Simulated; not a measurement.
# Band gap of ZnAs2 (P2_1/c) from density functionals to GW, part 2 of 2

Which level of theory is worth its cost for the gap of ZnAs2 (P2_1/c)?

Density functionals, hybrids and G0W0, plane waves, PAW. Known limits of the many-body steps: not at the basis limit; no spin-orbit coupling; coarse k mesh.

So far. Step 6 (G0W0@r2SCAN, 2×2×2 mesh, 5321 empty bands, screening to …): The gap on the mesh goes from 0.49 eV to 0.86 eV, a correction of +0.37 eV. The program marks an edge row as in doubt. Between the two edge states, bare exchange in place of the xc potential would open the gap by 5.25 eV, and correlation takes back 4.88 eV.

In doubt: masses and optical values from hybrid runs of this build are listed as unsure (steps 7, 8), which bears on the screening that GW takes from such a start.

## Step 8: G0W0@PBE0, 2×2×2 mesh, 1464 empty bands, screening to 110 eV, hard PAW files

This step: G0W0 on PBE0, plane waves, PAW.

Contents of input.yaml:

```yaml
crystal:
  lattice:
    - [9.287, 0.0, 0.0]
    - [0.0, 7.691, 0.0]
    - [-1.7036414537, 0.0, 7.8267302111]
  atoms:
    - { symbol: Zn, position: [0.3925, 0.0963, 0.2207] }
    - { symbol: Zn, position: [0.6075, 0.5963, 0.2793] }
    - { symbol: Zn, position: [0.6075, 0.9037, 0.7793] }
    - { symbol: Zn, position: [0.3925, 0.4037, 0.7207] }
    - { symbol: Zn, position: [0.0809, 0.7479, 0.3957] }
    - { symbol: Zn, position: [0.9191, 0.2479, 0.1043] }
    - { symbol: Zn, position: [0.9191, 0.2521, 0.6043] }
    - { symbol: Zn, position: [0.0809, 0.7521, 0.8957] }
    - { symbol: As, position: [0.2414, 0.4918, 0.4368] }
    - { symbol: As, position: [0.7586, 0.9918, 0.0632] }
    - { symbol: As, position: [0.7586, 0.5082, 0.5632] }
    - { symbol: As, position: [0.2414, 0.0082, 0.9368] }
    - { symbol: As, position: [0.3803, 0.4224, 0.2226] }
    - { symbol: As, position: [0.6197, 0.9224, 0.2774] }
    - { symbol: As, position: [0.6197, 0.5776, 0.7774] }
    - { symbol: As, position: [0.3803, 0.0776, 0.7226] }
    - { symbol: As, position: [0.0691, 0.2532, 0.3919] }
    - { symbol: As, position: [0.9309, 0.7532, 0.1081] }
    - { symbol: As, position: [0.9309, 0.7468, 0.6081] }
    - { symbol: As, position: [0.0691, 0.2468, 0.8919] }
    - { symbol: As, position: [0.2401, 0.013, 0.4345] }
    - { symbol: As, position: [0.7599, 0.513, 0.0655] }
    - { symbol: As, position: [0.7599, 0.987, 0.5655] }
    - { symbol: As, position: [0.2401, 0.487, 0.9345] }
kpoints:
  mp_grid: { grid: [2, 2, 2] }
hamiltonian:
  xc: pbe0
  pseudopotentials: { kind: paw, source: dft }
scf:
  occupations: { method: fixed }
gw:
  n_empty_bands: 1464
  ecut_chi: 110.0
  qp_bands: [v4, c4]
  qp_kpoints: band_edges
  screening: { model: contour_deformation }
```

Launch:

```sh
> dft run input.yaml --threads 32 --pin off --max-ram 129024MiB --backend cuda --events-out ev --progress --plain --runs-dir out --devices 1 --max-vram 157GiB  # rebuilt from the run's record
```

Numbers of over 12 decimals in the logs are rounded to 6 here.

Output:

```text
GPUs: using 1 of 1 available (devices: 1).
[...]
Crystal: 24 atoms, lattice volume = 559.035 Å³
Basis set: ecut = 660 eV, 21525 PW (Γ)
Bands: 240, of which v1, the nominal top of the filled ones, is band 200 counted from 1 (199 counted from 0)
Symmetry: 4 space group operations
[...]
k-points: 8
[...]
1   201     10.4785    -9.1587    -3.5813   -12.4966  0.8051    10.2357    10.2350  root
     1   202     10.4785    -9.1587    -3.5813   -12.4966  0.8051    10.2357    10.2350  root
     1   203     10.8736    -8.5756    -3.5900   -11.8707  0.8030    10.5797    10.5786  root
[...]
7   201     10.8309    -8.8601    -3.5734   -12.1646  0.8019    10.5630    10.5621  root
     7   202     10.8309    -8.8601    -3.5734   -12.1646  0.8019    10.5630    10.5621  root
     7   203     10.9157    -8.4464    -3.5797   -11.7284  0.8046    10.6191    10.6180  root
     7   204     10.9157    -8.4464    -3.5797   -11.7284  0.8046    10.6191    10.6180  root
```

The job ended after 6.4 min (1 × NVIDIA GB200 with 32 threads of Arm Neoverse V2, shared host; peak memory 13 GiB).

This step gave:

| Item | Value |
| --- | --- |
| bands summed | 1664 |
| RPA ε∞ on this mesh (eigenvalues) | 8.181, 8.316, 10.93 |
| plane waves in the screening matrix | 1481 |
| G0W0 gap on the mesh | 1.276 eV |
| k of the valence top | 0, 0, 0 |
| k of the conduction bottom | 0, 0, 0 |
| starting gap on the mesh | 1.585 eV |
| least direct G0W0 gap on the computed points | 1.276 eV |

Against the run with 2×2×2 mesh, 1464 empty bands, screening to 110 eV, hard PAW files on HSE06, the gap moves by +0.18 eV, while the start moved by +0.65 eV.

## Step 9: Gap and cost by level

Times are wall times on 1 × NVIDIA GB200 with 32 threads of Arm Neoverse V2, shared host, good to a factor of about two. G0W0 rows are gaps on the mesh, lowered by the amount that the mesh misses the start's edges, a rough step that assumes the same correction there, and left as they are where G0W0 moved an edge; those marked * are gaps on the mesh alone. Each GW time includes its own self-consistent start, and the row with a band path holds that path's cost.

| level | mesh | empty bands, cutoff | gap (eV) | least direct gap (eV) | time |
| --- | --- | --- | --- | --- | --- |
| r2SCAN | 4×4×4 | - | 0.50 | 0.50 | 5.2 s |
| r2SCAN+SOC | 4×4×4 | - | 0.48 | 0.48 | 13 s |
| HSE06 | 2×2×2 | - | 0.93 | 0.93 | 20 s |
| HSE06+SOC | 2×2×2 | - | 0.91 | 0.91 | 98 s |
| G0W0@r2SCAN | 2×2×2 | 5321, 260 eV | 0.86 | - | 11 min |
| G0W0@HSE06 | 2×2×2 | 1464, 110 eV | 1.10 | - | 6.4 min |
| G0W0@PBE0* | 2×2×2 | 1464, 110 eV | 1.28 | - | 6.4 min |

## Step 10: Summary of results

| Item | Value |
| --- | --- |
| r2SCAN | 0.50 eV |
| r2SCAN+SOC | 0.48 eV |
| HSE06 | 0.93 eV |
| HSE06+SOC | 0.91 eV |
| G0W0@r2SCAN | 0.86 eV (5521 bands) |
| G0W0@HSE06 | 1.10 eV (1664 bands) |
| G0W0@PBE0 | 1.28 eV (1664 bands, on the mesh alone) |
| how G0W0 is read | gap on the mesh, lowered by the amount that the mesh misses the start's edges, a rough step that assumes the same correction there |
| known limits | not at the basis limit; no spin-orbit coupling; coarse k mesh |

In words: The lowest rung within 0.25 eV of G0W0@r2SCAN is HSE06 (0.93 eV), though that yardstick moves with the start of G0W0. Of the functionals, HSE06 lies nearest G0W0@r2SCAN (+0.07 eV), at 0.031 times its time. The G0W0 values span 0.41 eV over their starting points, which themselves span 1.09 eV; the highest and lowest are at different counts of bands, so the spread is not like for like. Spin-orbit coupling changes the r2SCAN gap by −0.01 eV; only rows marked SOC hold it. The G0W0 rows differ in bands and cutoff, so their differences hold a basis part of either sign. Against experiment, by G0W0@r2SCAN: the direct gap of 0.86 eV lies −0.19 eV from the measured 1.052 eV (electronic, quoted 2001); the direct gap of 0.86 eV lies −0.18 eV from the measured 1.0384 eV (exciton, quoted 2005). An exciton line or allowed optical edge lies below the quasiparticle gap by the binding energy; a forbidden edge can push the onset above it. The calculation has static nuclei and no excitons; a measured gap holds zero-point and thermal motion, which mostly lowers it. Bands and cutoff are finite, so the gap is not at the basis limit. The miss can reach some tenths of an eV and take either sign; the mesh is an error of its own. The 2×2×2 mesh is coarse for this cell (its supercell is 15 Å along the shortest edge). The RPA ε∞ on it, from the r2SCAN start, is 12.86, 14.10 and 35.46; such meshes misread the long-range screening, most where the gap is narrow. The program warns that the mesh is coarse for exact exchange, which bears on the hybrid start's gap. The program marks a band-edge row as in doubt, so the gap is less sure than its digits.

[Paths, hosts, dates, memory and timing lines, banners, echoed tables and standing remarks are left out of the program output.]

[Logs are printed without paths, hosts, clocks, repeated set-up lines and the standing remarks that a program may print on its own settings, such as how far it seeks lower states.]

[Runs of the session that timed out or met a known fault of the program may be left out.]

[Cells called generated may have been cut or substituted from an entry of the Crystallography Open Database or the Materials Project.]

[Hosts, paths, dates, database ids (printed as entryN), source tags and the programs' standing remarks are cut or masked in the printed files.]
